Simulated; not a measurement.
# BN: band edges against volume

How do the gap and the masses of BN follow its volume? The cell was relaxed beforehand at this level; its volume lies 0.7 % under that of the starting entry.

Program: an electronic-structure code. Level of theory: DFT r2SCAN, scalar-relativistic, plane waves, PAW; PAW set soft_1. Results are calculated unless marked as measured.

**1. The structure**

Symmetry: Fmm2, No. 42, orthorhombic system. Conventional cell: a = 2.501 Å, b = 6.968 Å, c = 4.327 Å, α = 90.00°, β = 90.00°, γ = 90.00°. Nearest to B lie 3 N at 1.44 Å. Nearest to N lie 3 B at 1.44 Å. Farther neighbours and most contacts between anions are not listed.

As a file:

```cif
data_structure
_symmetry_space_group_name_H-M 'P 1'
_symmetry_Int_Tables_number 1
_cell_length_a 4.1012
_cell_length_b 2.4990
_cell_length_c 3.7015
_cell_angle_alpha 80.269
_cell_angle_beta 36.911
_cell_angle_gamma 62.819
_cell_volume 18.85
loop_
_atom_site_label
_atom_site_type_symbol
_atom_site_fract_x
_atom_site_fract_y
_atom_site_fract_z
_atom_site_occupancy
B1 B 0.00007 0.00007 0.99993 1
N2 N 0.66663 0.66663 0.33337 1
```

**2. Tight relaxation**

The runs that follow take small differences, which need a base closer to rest than an ordinary relaxation gives.

Input file input.yaml:

```yaml
crystal:
  lattice:
    - [0.0, 3.4839429088, 2.1637344291]
    - [1.2503741996, 0.0, 2.1637344291]
    - [1.2503741996, 3.4839429088, 0.0]
  atoms:
    - { symbol: B, position: [7.16872e-05, 7.16872e-05, 0.9999283128] }
    - { symbol: "N", position: [0.6666283128, 0.6666283128, 0.3333716872] }
kpoints:
  mp_grid: { grid: [8, 8, 8] }
hamiltonian:
  xc: r2scan
  pseudopotentials: { kind: paw, paw: { folder: soft_1 } }
scf:
  occupations: { method: fixed }
output:
  forces: true
  stress: true
  eigenvalues: true
basis:
  ecutwfc: 600.0
relax:
  adjacent_minimum: "off"
  f_tol: 0.001
  max_steps: 60
  cell: { stress_tol: 0.01 }
```

Launch:

```sh
dft run input.yaml --threads 4 --pin off --max-ram 9216MiB --backend cpu --events-out ev --progress --plain --runs-dir out
```

Numbers of over 12 decimals in the logs are rounded to 6 here.

Output:

```text
Engine: dft, aarch64-unknown-linux-gnu
Pseudopotentials: kind: paw
Pseudopotential: B, paw, valence charge 3, recommended cutoff 500 eV (meta_gga), soft_1/B.paw
Pseudopotential: N, paw, valence charge 5, recommended cutoff 500 eV (meta_gga), soft_1/N.paw
Functional definition: r2SCAN
  parameter k0 = 0.174
  parameter k1 = 0.065
  parameter a1 = 4.9479
  exchange = r2scan_x(k0 = k0, k1 = k1, a1 = a1)
[...]
F+E_penalty+E_count = -544.12972868 eV   max|allowed force component| = 3.938e-5 eV/Å   (the final SCF, on the basis selected at the relaxed cell)
  cell:  # Å, volume = 18.8249 Å³
    - [2.7678421298758216e-19, 3.478799, 2.163783]
    - [1.250431, 0, 2.163783]
    - [1.250431, 3.478799, 0]
  atoms:
    - { symbol: B, position: [7.595673912666692e-5, 7.595673912666692e-5, 0.999924] }
    - { symbol: N, position: [0.666624, 0.666624, 0.333376] }
[key lines of the parts left out:]
SCF converged after 4 iterations
Free energy (F): -544.129729 eV
Fermi energy:    4.161694 eV
P = ⅓ Tr σ = -0.0053 GPa (-0.053 kbar)
```

Wall time 8.5 s (4 threads of Arm Neoverse V1, shared host); peak memory 0.41 GiB; 32 s of CPU time.

The steps of the relaxation:

```
step  energy less that of the first step (eV)  largest force component (eV/Å)  pressure (GPa)  volume (Å³)
   1                                   0.0000                          0.0011            0.01        18.85
   2                                   0.0000                          0.0007            0.00        18.84
   3                                   0.0000                          0.0000           -0.01        18.82
  4*                                   0.0000                          0.0000           -0.01        18.82
```

Relaxation steps marked * repeat the geometry before them on a plane-wave basis chosen anew for their cell, so energy and pressure can jump there.

The run keeps the 4 symmetry operations that it works with, so distortions that break them were not tested.

```
conventional cell, symmetrised  before  after  change
                         a (Å)   2.501  2.501  +0.0 %
                         b (Å)   6.968  6.958  -0.1 %
                         c (Å)   4.327  4.328  +0.0 %
              volume (Å³/atom)    9.43   9.41  -0.1 %
```

Final coordinates:

```xyz
2
Lattice="0.0000 3.4788 2.1638 1.2504 0.0000 2.1638 1.2504 3.4788 0.0000" Properties=species:S:1:pos:R:3 pbc="T T T"
B     1.2504    3.4788    0.0003
N     1.2504    3.4788    2.8849
```

A gap read on the k-mesh alone can miss the band edges.

Numbers from this step:

```yaml
free_energy: -544.1297 eV
pressure: -0.005338 GPa
energy_per_atom: -272.0649 eV
volume_per_atom: 9.412 Å³/atom
vbm_k: -0.5, 0.375, -0.125
cbm_k: 0, -0.5, -0.5
gap_on_the_ground_state_mesh: 4.277 eV
direct_gap_on_the_ground_state_mesh: 5.385 eV
```

**3. Cell, V/V0 = 1**

The geometry is relaxed under the constraints or the target pressure that the input names.

The unstrained member of the series.

input.yaml, the sections that differ from step 2:

```yaml
crystal:
  lattice:
    - [0.0, 3.4787987976, 2.1637828156]
    - [1.2504309088, 0.0, 2.1637828156]
    - [1.2504309088, 3.4787987976, 0.0]
  atoms:
    - { symbol: B, position: [7.59567e-05, 7.59567e-05, 0.9999240433] }
    - { symbol: "N", position: [0.6666240433, 0.6666240433, 0.3333759567] }
scf:
  occupations: { method: gaussian, width: 0.02 }
relax:
  adjacent_minimum: "off"
  f_tol: 0.001
  max_steps: 60
  cell: { stress_tol: 0.02, fix: [volume] }
# kpoints, hamiltonian, output, basis: as in step 2
```

Output:

```text
[...]
Crystal: 2 atoms, lattice volume = 18.825 Å³
Basis set: ecut = 600 eV, 609 PW (Γ), exchange–correlation on 144×80×120 points (64 copies of the dense FFT grid, shifted against one another)
Bands: 8, of which v1, the nominal top of the filled ones, is band 4 counted from 1 (3 counted from 0)
Symmetry: 4 space group operations
[...]
k-points: 95 of 512 (time reversal used)
[...]
--- Band table (eV; the first three rows and the last of 95) ---
[...]
--- Relaxed structure (1 steps of the walk, 1 accepted, 1 SCFs on fresh bases) ---
[...]
cell:  # Å, volume = 18.8249 Å³
    - [0.0, 3.4787987976, 2.1637828156]
    - [1.2504309088, 0.0, 2.1637828156]
    - [1.2504309088, 3.4787987976, 0.0]
  atoms:
    - { symbol: B, position: [7.59567e-5, 7.59567e-5, 0.9999240433] }
    - { symbol: N, position: [0.6666240433, 0.6666240433, 0.3333759567] }
[key lines of the parts left out:]
SCF converged after 4 iterations
Free energy (F): -544.129729 eV
Fermi energy:    6.300144 eV
P = ⅓ Tr σ = -0.0053 GPa (-0.053 kbar)
```

Run time: 4.7 s. Hardware: 4 threads; peak memory 0.41 GiB.

Little changed from the start: no atom moved by 0.005 Å and no cell edge by 0.1 %.

The pressure is -0.01 GPa.

**4. Band edges, V/V0 = 1**

Central differences along 13 directions give the curvature at each extremum. Two step lengths are used, which the caption names.

input.yaml, the sections that differ from step 3:

```yaml
scf:
  occupations: { method: gaussian, width: 0.01 }
  n_extra_bands: 8
output:
  eigenvalues: true
  eigenstates:
    kpoints:
      - [0.0, -0.5, -0.5]
      - [0.0, -0.498407902, -0.498407902]
      - [0.004429344, -0.5, -0.495570656]
      - [0.002755014, -0.497244986, -0.5]
      - [0.003132019, -0.498874217, -0.495742197]
      - [-0.003132019, -0.498874217, -0.502006236]
      - [0.001948089, -0.496926128, -0.498874217]
      - [-0.001948089, -0.500822306, -0.498874217]
      [... 204 more points cut here ...]
checkpoint:
  read: start.run
  write: ck
  compress: false
  write_wavefunctions: false
  write_every: 100000
# crystal, kpoints, hamiltonian, basis: as in step 3
# relax: removed
```

Output:

```text
[...]
Crystal: 2 atoms, lattice volume = 18.825 Å³
Basis set: ecut = 600 eV, 609 PW (Γ), exchange–correlation on 144×80×120 points (64 copies of the dense FFT grid, shifted against one another)
Bands: 12, of which v1, the nominal top of the filled ones, is band 4 counted from 1 (3 counted from 0)
Symmetry: 4 space group operations
[...]
k-points: 95 of 512 (time reversal used)
[...]
Fermi energy:    6.300119 eV
[...]
--- Band table (eV; the first three rows and the last of 95) ---
  k-point 0: bands = [-14.7694, -0.4835, 2.6858, 2.6877, 9.3307, 16.4718, 16.5446, 18.3455, ... 4 higher]
  k-point 1: bands = [-14.4463, -0.1666, 1.4284, 2.1191, 10.0370, 16.3601, 17.1769, 17.8528, ... 4 higher]
  k-point 2: bands = [-13.5274, -1.2764, 0.7810, 0.9969, 11.6761, 14.4918, 16.1134, 21.2266, ... 4 higher]
  k-point 94: bands = [-11.5263, -5.3290, -0.2375, 3.6189, 10.6087, 14.1958, 16.9408, 18.5685, ... 4 higher]
[key lines of the parts left out:]
SCF converged after 2 iterations
Free energy (F): -544.129729 eV
```

Elapsed: 4 s, on 4 threads; peak memory 0.37 GiB.

Principal masses from central differences at 0.008 and 0.03 1/Å; none where several bands meet, where no mass tensor could be fitted or where the gap at the point is too small for a parabola. Band extrema:

```
      band             point    k1      k2       k3  valleys in the zone  degeneracy  E - E_VBM (eV)  direct gap there (eV)  m1 (m_e)  m2 (m_e)  m3 (m_e)  DOS mass of one valley (m_e)  conductivity mass (m_e)  non-parabolicity (1/eV)
conduction                 T     0    -0.5     -0.5                    1           1           4.236                  5.816     0.217     0.776      2.27                         0.726                    0.473                        -
conduction                 L     0       0     -0.5                    4           1           5.115                  6.225     0.252       1.7      4.16                          1.21                    0.625                        -
conduction                 Γ     0       0        0                    1           1           5.128                  6.643     0.289     0.832     0.836                         0.586                    0.512                        -
   valence  (0.5,0.36,-0.14)  -0.5  0.3557  -0.1443                    2           1               0                  5.636     0.666     0.748      2.69                           1.1                    0.934                        -
```

The gap is 4.236 eV.

**5. Cell, V/V0 = 0.98**

The volume is imposed; shape and ions relax where symmetry leaves them free.

The cell differs from the one that the last finished run ended in (a 4.097 → 4.069 Å, b 2.499 → 2.482 Å, c 3.697 → 3.672 Å).

input.yaml, the sections that differ from step 4:

```yaml
crystal:
  lattice:
    - [0.0, 3.4554504511, 2.1492603457]
    - [1.2420385022, 0.0, 2.1492603457]
    - [1.2420385022, 3.4554504511, 0.0]
  atoms:
    - { symbol: B, position: [7.59567e-05, 7.59567e-05, 0.9999240433] }
    - { symbol: "N", position: [0.6666240433, 0.6666240433, 0.3333759567] }
scf:
  occupations: { method: gaussian, width: 0.02 }
output:
  forces: true
  stress: true
  eigenvalues: true
relax:
  adjacent_minimum: "off"
  f_tol: 0.001
  max_steps: 60
  cell: { stress_tol: 0.02, fix: [volume] }
# kpoints, hamiltonian, basis: as in step 4
# checkpoint: removed
```

Output:

```text
[...]
Crystal: 2 atoms, lattice volume = 18.448 Å³
Basis set: ecut = 600 eV, 605 PW (Γ), exchange–correlation on 144×80×120 points (64 copies of the dense FFT grid, shifted against one another)
Bands: 8, of which v1, the nominal top of the filled ones, is band 4 counted from 1 (3 counted from 0)
Symmetry: 4 space group operations
[...]
k-points: 95 of 512 (time reversal used)
[...]
--- Relaxed structure (4 steps of the walk, 4 accepted, 1 SCFs on fresh bases) ---
[...]
cell:  # Å, volume = 18.4484 Å³
    - [0, 3.412171, 2.162648]
    - [1.250006, -7.6064897501032e-19, 2.162648]
    - [1.250006, 3.412171, -1.2229252957124317e-18]
  atoms:
    - { symbol: B, position: [8.545395813281702e-5, 8.545395813281702e-5, 0.999915] }
    - { symbol: N, position: [0.666615, 0.666615, 0.333385] }
[key lines of the parts left out:]
SCF converged after 5 iterations
Free energy (F): -544.129248 eV
Fermi energy:    6.488778 eV
P = ⅓ Tr σ = 0.4397 GPa (4.397 kbar)
```

Wall time 9.9 s (4 threads); peak memory 0.41 GiB; 38 s of CPU time.

Relaxation path:

```
step  energy less that of the first step (eV)  largest force component (eV/Å)  pressure (GPa)  volume (Å³)
   1                                   0.0000                          0.0006            4.99        18.45
   2                                  -0.0045                          0.0014            2.11        18.45
   3                                  -0.0053                          0.0016            0.45        18.45
   4                                  -0.0053                          0.0008            0.44        18.45
  5*                                  -0.0053                          0.0008            0.44        18.45
```

Relaxation steps marked * repeat the geometry before them on a plane-wave basis chosen anew for their cell, so energy and pressure can jump there.

The run keeps the 4 symmetry operations that it works with, so distortions that break them were not tested.

```
conventional cell, symmetrised  before  after  change
                         a (Å)   2.484  2.500  +0.6 %
                         b (Å)   6.911  6.824  -1.3 %
                         c (Å)   4.299  4.325  +0.6 %
              volume (Å³/atom)    9.22   9.22  -0.0 %
```

The relaxed structure:

```xyz
2
Lattice="0.0000 3.4122 2.1626 1.2500 0.0000 2.1626 1.2500 3.4122 0.0000" Properties=species:S:1:pos:R:3 pbc="T T T"
B     1.2500    3.4122    0.0004
N     1.2500    3.4122    2.8833
```

The pressure is 0.44 GPa.

The cell shrank by 0.0 % in volume.

**6. Band edges, V/V0 = 0.98**

Input file input.yaml:

```yaml
crystal:
  lattice:
    - [0.0, 3.4121709266, 2.1626475773]
    - [1.2500063618, 0.0, 2.1626475773]
    - [1.2500063618, 3.4121709266, 0.0]
  atoms:
    - { symbol: B, position: [8.5454e-05, 8.5454e-05, 0.999914546] }
    - { symbol: "N", position: [0.666614546, 0.666614546, 0.333385454] }
kpoints:
  mp_grid: { grid: [8, 8, 8] }
hamiltonian:
  xc: r2scan
  pseudopotentials: { kind: paw, paw: { folder: soft_1 } }
scf:
  occupations: { method: gaussian, width: 0.01 }
  n_extra_bands: 8
output:
  eigenvalues: true
  eigenstates:
    kpoints:
      - [0.0, 0.5, 0.5]
      - [0.0, 0.501591558, 0.501591558]
      - [0.004344511, 0.5, 0.504344511]
      - [0.002753568, 0.502753568, 0.5]
      - [0.003072033, 0.501125401, 0.504197434]
      - [-0.003072033, 0.501125401, 0.498053368]
      - [0.001947067, 0.503072468, 0.501125401]
      - [-0.001947067, 0.499178334, 0.501125401]
      [... 98 more points cut here ...]
basis:
  ecutwfc: 600.0
checkpoint:
  read: start.run
  write: ck
  compress: false
  write_wavefunctions: false
  write_every: 100000
```

Output:

```text
[...]
Crystal: 2 atoms, lattice volume = 18.448 Å³
Basis set: ecut = 600 eV, 605 PW (Γ), exchange–correlation on 144×80×120 points (64 copies of the dense FFT grid, shifted against one another)
Bands: 12, of which v1, the nominal top of the filled ones, is band 4 counted from 1 (3 counted from 0)
Symmetry: 4 space group operations
[...]
k-points: 95 of 512 (time reversal used)
[...]
Fermi energy:    6.488752 eV
[...]
--- Band table (eV; the first three rows and the last of 95) ---
  k-point 0: bands = [-14.5879, -0.1868, 2.8944, 2.8976, 9.6541, 16.6851, 16.7699, 18.6164, ... 4 higher]
  k-point 1: bands = [-14.2628, 0.1187, 1.6378, 2.3273, 10.3711, 16.5863, 17.4251, 18.0714, ... 4 higher]
  k-point 2: bands = [-13.3385, -1.0700, 1.0394, 1.2040, 11.9992, 14.7276, 16.3632, 21.4484, ... 4 higher]
  k-point 94: bands = [-11.3325, -5.1444, -0.0310, 3.8854, 10.9208, 14.4232, 17.2323, 18.9249, ... 4 higher]
[key lines of the parts left out:]
SCF converged after 2 iterations
Free energy (F): -544.129248 eV
```

Run time: 2.9 s. Hardware: 4 threads; peak memory 0.37 GiB; 11 s of CPU time.

Principal masses from central differences at 0.008 and 0.03 1/Å; none where several bands meet, where no mass tensor could be fitted or where the gap at the point is too small for a parabola. Band extrema:

```
      band             point   k1      k2       k3  valleys in the zone  degeneracy  E - E_VBM (eV)  direct gap there (eV)  m1 (m_e)  m2 (m_e)  m3 (m_e)  DOS mass of one valley (m_e)  conductivity mass (m_e)  non-parabolicity (1/eV)
conduction                 T    0     0.5      0.5                    1           1           4.138                  5.803     0.219     0.763      2.31                         0.729                    0.475                        -
   valence  (0.5,0.36,-0.14)  0.5  0.3593  -0.1407                    2           1               0                  5.684     0.659     0.781      2.35                          1.07                     0.93                        -
```

The gap is 4.138 eV, -98 meV against the first member of the series.

**7. Cell, V/V0 = 1.02**

The cell differs from the one that the last finished run ended in (a 4.040 → 4.124 Å, b 2.498 → 2.516 Å, c 3.634 → 3.721 Å, β 37.5 → 37.0°, γ 62.4 → 62.8°).

input.yaml, the sections that differ from step 6:

```yaml
crystal:
  lattice:
    - [0.0, 3.5018378716, 2.1781129207]
    - [1.2587121496, 0.0, 2.1781129207]
    - [1.2587121496, 3.5018378716, 0.0]
  atoms:
    - { symbol: B, position: [7.59567e-05, 7.59567e-05, 0.9999240433] }
    - { symbol: "N", position: [0.6666240433, 0.6666240433, 0.3333759567] }
scf:
  occupations: { method: gaussian, width: 0.02 }
output:
  forces: true
  stress: true
  eigenvalues: true
relax:
  adjacent_minimum: "off"
  f_tol: 0.001
  max_steps: 60
  cell: { stress_tol: 0.02, fix: [volume] }
# kpoints, hamiltonian, basis: as in step 6
# checkpoint: removed
```

Output:

```text
[...]
Crystal: 2 atoms, lattice volume = 19.201 Å³
Basis set: ecut = 600 eV, 625 PW (Γ), exchange–correlation on 144×96×120 points (64 copies of the dense FFT grid, shifted against one another)
Bands: 8, of which v1, the nominal top of the filled ones, is band 4 counted from 1 (3 counted from 0)
Symmetry: 4 space group operations
[...]
k-points: 95 of 512 (time reversal used)
[...]
--- Band table (eV; the first three rows and the last of 95) ---
[...]
--- Relaxed structure (4 steps of the walk, 4 accepted, 1 SCFs on fresh bases) ---
[...]
cell:  # Å, volume = 19.2014 Å³
    - [0.0, 3.545948, 2.164693]
    - [1.250761, 0.0, 2.164693]
    - [1.250761, 3.545948, 0.0]
  atoms:
    - { symbol: B, position: [6.747305192498445e-5, 6.74730519252065e-5, 0.999933] }
    - { symbol: N, position: [0.666633, 0.666633, 0.333367] }
[key lines of the parts left out:]
SCF converged after 5 iterations
Free energy (F): -544.129308 eV
Fermi energy:    6.119679 eV
P = ⅓ Tr σ = -0.3423 GPa (-3.423 kbar)
```

It took 11 s on 4 threads; peak memory 0.44 GiB; 40 s of CPU time.

Step by step:

```
step  energy less that of the first step (eV)  largest force component (eV/Å)  pressure (GPa)  volume (Å³)
   1                                   0.0000                          0.0006           -4.56        19.20
   2                                  -0.0043                          0.0013           -1.96        19.20
   3                                  -0.0050                          0.0013           -0.35        19.20
   4                                  -0.0050                          0.0005           -0.34        19.20
  5*                                  -0.0050                          0.0005           -0.34        19.20
```

Relaxation steps marked * repeat the geometry before them on a plane-wave basis chosen anew for their cell, so energy and pressure can jump there.

Forces are held to the 4 operations that the run works with; a distortion that breaks them can't arise in this run.

```
conventional cell, symmetrised  before  after  change
                         a (Å)   2.517  2.502  -0.6 %
                         b (Å)   7.004  7.092  +1.3 %
                         c (Å)   4.356  4.329  -0.6 %
              volume (Å³/atom)    9.60   9.60  -0.0 %
```

Final coordinates:

```xyz
2
Lattice="0.0000 3.5459 2.1647 1.2508 0.0000 2.1647 1.2508 3.5459 0.0000" Properties=species:S:1:pos:R:3 pbc="T T T"
B     1.2508    3.5459    0.0003
N     1.2508    3.5459    2.8861
```

The pressure is -0.34 GPa.

[end of part 1 of 3]

[Launcher and loader lines and one remark on files are left out of these logs.]

[Logs are printed without paths, hosts, clocks, repeated set-up lines and the standing remarks that a program may print on its own settings, such as how far it seeks lower states.]

[Hosts, paths, dates, database ids (printed as entryN), source tags and the programs' standing remarks are cut or masked in the printed files.]
